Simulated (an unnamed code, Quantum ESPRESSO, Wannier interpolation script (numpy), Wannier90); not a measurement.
# TiMo in the unnamed code and in Quantum ESPRESSO with Wannier90, part 2 of 2

The same cell of TiMo goes through two programs. Which numbers are robust?

unnamed code, and Quantum ESPRESSO with Wannier90; PBE, plane waves, spinors with spin–orbit coupling; Wannier interpolation.

So far, spin Hall conductivity: step 4 (interpolation on dense meshes) -95.

### 8. Wannier90

Level of this step: PBE plane-wave DFT on spinors with spin-orbit coupling, PseudoDojo norm-conserving fully relativistic potentials; Wannier functions (Wannier90).

The subspace is chosen for smoothness across the zone with the frozen states kept; with no localisation steps the functions are the projections of the trial orbitals on that subspace.

The input, w.win:

```
num_wann = 36
num_bands = 74
exclude_bands = 1-16
dis_win_max = 59.53
dis_froz_max = 20.39
dis_num_iter = 40
dis_conv_tol = 1e-7
dis_mix_ratio = 0.8
num_iter = 0
conv_tol = 1e-6
conv_window = 4
num_print_cycles = 50
guiding_centres = true
spinors = true
spn_formatted = true
write_u_matrices = true
begin projections
f=0.500000,0.500000,0.500000:s;p;d
f=0.000000,0.000000,0.000000:s;p;d
end projections
begin unit_cell_cart
ang
 1.59357200 -2.36042284 0.00000000
 1.59357200 2.36042284 0.00000000
 0.00000000 0.00000000 4.25072150
end unit_cell_cart
begin atoms_frac
Ti 0.50000000 0.50000000 0.50000000
Mo 0.00000000 0.00000000 0.00000000
end atoms_frac
mp_grid = 5 5 3
begin kpoints
 0.0000000000 0.0000000000 0.0000000000
 0.0000000000 0.0000000000 0.3333333333
 0.0000000000 0.0000000000 0.6666666667
 ... (the rest of the uniform mesh)
end kpoints
```

On the command line:

```bash
$ OMP_NUM_THREADS=1 mpirun -n 4 wannier90.x w > wannier90.out
```

The program printed:

```text
[excerpt: banners, tables of k-points and intermediate centres left out]
                                    SYSTEM
                                    ------
                              Lattice Vectors (Ang)
                    a_1     1.593572  -2.360423   0.000000
                    a_2     1.593572   2.360423   0.000000
                    a_3     0.000000   0.000000   4.250722
                   Unit Cell Volume:      31.97821  (Ang^3)
                        Reciprocal-Space Vectors (Ang^-1)
                    b_1     1.971416  -1.330945   0.000000
[...]
 All done: wannier90 exiting
```

Wannier90's subspace iteration was stopped at its cap, which is common practice; the check of the interpolation is the first test of the model.

Read from the output:

| Property | Result |
| --- | --- |
| gauge-invariant spread | 29.68 Å² |
| diagonal spread | 1.68e-4 Å² |
| off-diagonal spread | 20.87 Å² |
| total spread | 50.55 Å² |

Interpolated by postw90 (geninterp) along a path through the zone, the model misses the run's bands near the Fermi energy by 29 meV r.m.s. (124 meV at most).

### 9. Berry-phase sums

The same sums are made on Wannier90's model.

A script takes Wannier90's subspace and gauge as they are, with no iterations of its own, and reads the exact spin matrices. Pairs of states closer than 0.02 eV are damped in the spin and orbital sums (the key broadening serves the optics alone). Meshes are rounded to multiples of the Wannier mesh, and the results are averaged over the point group, which imposes its zeros and equalities. The key l_leaves_out drops the listed p shells from the orbital operator. 

The input, berry.in:

```
seed = w
model = wannier90
reduce_mesh = true
fermi_energy = 17.38917
temperature = 300
threads = 4
electrons = 10
meshes = 20 20 12  45 45 27  70 70 42
outer_window = 10.85 59.53
frozen_window = 10.85 20.39
l_leaves_out = 2 5  # p shells of the metals
broadening = 0.2
```

On the command line:

```bash
$ python berry.py berry.in
```

The program printed:

```text
Wannier interpolation of Berry-phase quantities

 bands 74, functions 36, k-points 75 (5 5 3), neighbours 8
 states in the outer window: 68 to 72; frozen: 12 to 22
 subspace: Omega_I = 29.6814 A^2 [...]; least singular value of the projections 7.82e-02; [...]; share on the trial orbitals 0.9838
 total spread 50.5521 A^2
   n      centre (A)                     spread (A^2)
   1    1.5936    0.0000    2.1254     1.9661
   2    1.5936    0.0000    2.1254     1.9661
   3    1.5936    0.0000    2.1254     2.0231
   4    1.5936    0.0000    2.1254     2.0231
   5    1.5936    0.0000    2.1254     1.9737
   6    1.5936    0.0000    2.1254     1.9737
[...]
sums are averaged over 16 operations of the point group (8 with time reversal)
 Fermi level of the model for 10 electrons at 300 K: 17.3602 eV (-29 meV from the typed one)
 model ready after 6 s

 anomalous Hall conductivity at the Fermi level (S/cm)
   mesh            T = 0: yz          zx          xy    |  T: yz          zx          xy       seconds   points summed
   20   20   12          0.0         0.0         0.0  |         0.0         0.0         0.0       4.0      4800
   45   45   27          0.0         0.0         0.0  |         0.0         0.0         0.0       7.8      9375
   70   70   42          0.0         0.0         0.0  |         0.0         0.0         0.0      26.6     34200
 mesh 20 20 12: spin Hall z:xy x:yz y:zx     -75.2      60.0    -379.8; orbital    3376.9    4055.6    2585.1; Nernst   0.000   0.000   0.000
 mesh 45 45 27: spin Hall z:xy x:yz y:zx     -76.8     102.8    -349.1; orbital    3344.0    4019.1    2655.2; Nernst   0.000   0.000   0.000
 mesh 70 70 42: spin Hall z:xy x:yz y:zx     -73.9     110.5    -335.8; orbital    3354.7    4023.1    2668.1; Nernst   0.000   0.000   0.000
 largest part removed by the averaging on the shifted mesh 20 20 12 (noise of model and mesh): ahc 0, shc 22, ohc 63

 at the Fermi level, T = 300 K: states below 10.001, density of states 2.261 /eV a cell
[...]
plasma energies xx yy zz (eV):    6.923    6.951    6.609
[...]
spin Hall conductivity ((hbar/e) S/cm); rows current, columns field
   x         0.0        0.0        0.0
             0.0        0.0      110.5
             0.0     -107.5        0.0
   y         0.0        0.0      342.2
             0.0        0.0        0.0
          -335.8        0.0        0.0
   z         0.0      -73.9        0.0
            74.1        0.0        0.0
             0.0        0.0        0.0
 orbital (atom-centred) Hall conductivity ((hbar/e) S/cm); rows current, columns field
   x         0.0        0.0        0.0
             0.0        0.0     4023.1
             0.0    -3499.7        0.0
   y         0.0        0.0    -3843.9
             0.0        0.0        0.0
          2668.1        0.0        0.0
   z         0.0     3354.7        0.0
         -4741.5        0.0        0.0
             0.0        0.0        0.0
[...]
done after 45 s
```

The job ended after 45 s (4 threads; peak memory 0.4 GiB).

Counting electrons on the dense mesh moves the Fermi energy by -29 meV from the typed one; the mesh and smearing of the self-consistent run and the miss of the model all enter. All sums of the script use the moved value.

The model follows the run's bands within 1.5 eV of the Fermi energy to 29 meV r.m.s. and 124 meV at worst, inside the 50 and 400 meV that were set as limits.

On the meshes from coarse to fine the spin Hall component z:xy at 300 K reads -75, -77 and -74 (hbar/e) S/cm. The last step changes it by about 4 %.

### 10. Side by side

Potentials: PAW in the unnamed code, norm-conserving in Quantum ESPRESSO. Cutoffs 420 and 966 eV, self-consistent meshes 8×8×5 and 8×8×5, smearing 0.05 and 0.05 eV.

```
                                              quantity  unnamed  Quantum ESPRESSO
                spin Hall conductivity ((hbar/e) S/cm)      -95               -74
miss along the path near the Fermi energy, r.m.s. (eV)  0.02099            0.0291
```

The runs together, line x:yz. Table of spin Hall conductivity, x:yz by shift of the Fermi energy, zero at the neutral filling; values in (hbar/e) S/cm:

```
shift of the Fermi energy (eV)  unnamed  Quantum ESPRESSO
                         -1.50   -64.7             -28.1
                         -1.40    86.5               104
                         -1.30     332               321
                         -1.20     148              50.7
                         -1.10   -16.4             -43.8
                         -1.00   -58.8              -103
                         -0.90    -176              -205
                         -0.80    -269              -323
                         -0.65    -502              -476
                         -0.55    -327              -326
                         -0.45   -91.6              -113
                         -0.35    31.9              48.7
                         -0.25    80.6              36.5
                         -0.15    80.1              55.9
                         -0.05     126               118
                          0.00     115               110
                          0.05    80.2              70.7
                          0.15   -18.9              -2.2
                          0.25    -109             -72.5
                          0.35    -132             -99.4
                          0.45    -127             -94.3
                          0.55    -276              -234
                          0.65    -414              -393
                          0.80    -420              -352
                          0.90    -321              -264
                          1.00    -284              -250
                          1.10    -313              -306
                          1.20    -301              -274
                          1.30    -210              -205
                          1.40    -184              -189
                          1.50    -164              -171
```

### 11. Size in conductance quanta

The volume an atom is 15.99 Å³, and its cube root, d = 2.52 Å, serves as a length scale. One conductance quantum over that length gives (e²/h)/d = 3.874×10⁻⁵ S / 2.52×10⁻⁸ cm = 1537 S/cm. The computed -74 (ħ/e) × S/cm is -0.05 of that. For a sample with a resistivity of 50 μΩ cm (σ = 2×10⁴ S/cm, a value assumed for the example) the spin Hall angle, θ = (2e/ħ) σ_s/σ, would be 2 × -74/20000 = -0.74 %; authors who leave out the factor 2 quote half of that.

### 12. What came out

```
spin Hall conductivity, unnamed          : -95 (hbar/e) S/cm
spin Hall conductivity, Quantum ESPRESSO : -74 (hbar/e) S/cm
```

**Reading.** The spin Hall conductivities, -95 and -74, differ by 22 % of the larger, more than the last mesh step of either sum. The cause can lie in the models or in the self-consistent states themselves; these runs don't tell which. Over the scan the two curves (x:yz) lie furthest apart at a shift of -1.20 eV (148 against 50.7), which is 19 % of the larger curve's peak. Both models are summed by one script on like meshes, so this tests the states and the Wannier functions, not the sum. The spin operators differ too: projected for the unnamed code, exact for Quantum ESPRESSO. postw90, at 0 K, on coarse meshes and at the typed Fermi energy (+29 meV from the one used above), gives a spin Hall component z:xy of -154 on 20×20×12; sums at 0 K on such meshes scatter, so these are rough checks. The orbital Hall values in the logs, 3361 and 3355, use the same shells but different trial orbitals. Only the intrinsic part is computed; wherever there are carriers, scattering adds side-jump and skew parts of either sign. The cell comes from a database of computed structures and need not be a phase that has been made.

[Logs and program files are shortened in this print: banners, set-up blocks, solver, clock and traceback lines can be left out without a mark of their own.]

[Logs are printed without paths, hosts, clocks, repeated set-up lines and the standing remarks that a program may print on its own settings, such as how far it seeks lower states.]

[Hosts, paths, dates, database ids (printed as entryN), source tags and the programs' standing remarks are cut or masked in the printed files.]

[Where a cell is said to come from a database of computed structures, the database is the Materials Project.]

[Lattice constants of own cells that a recipe calls measured were typed without a cited source.]

[This study's Quantum ESPRESSO runs used version 7.5.]
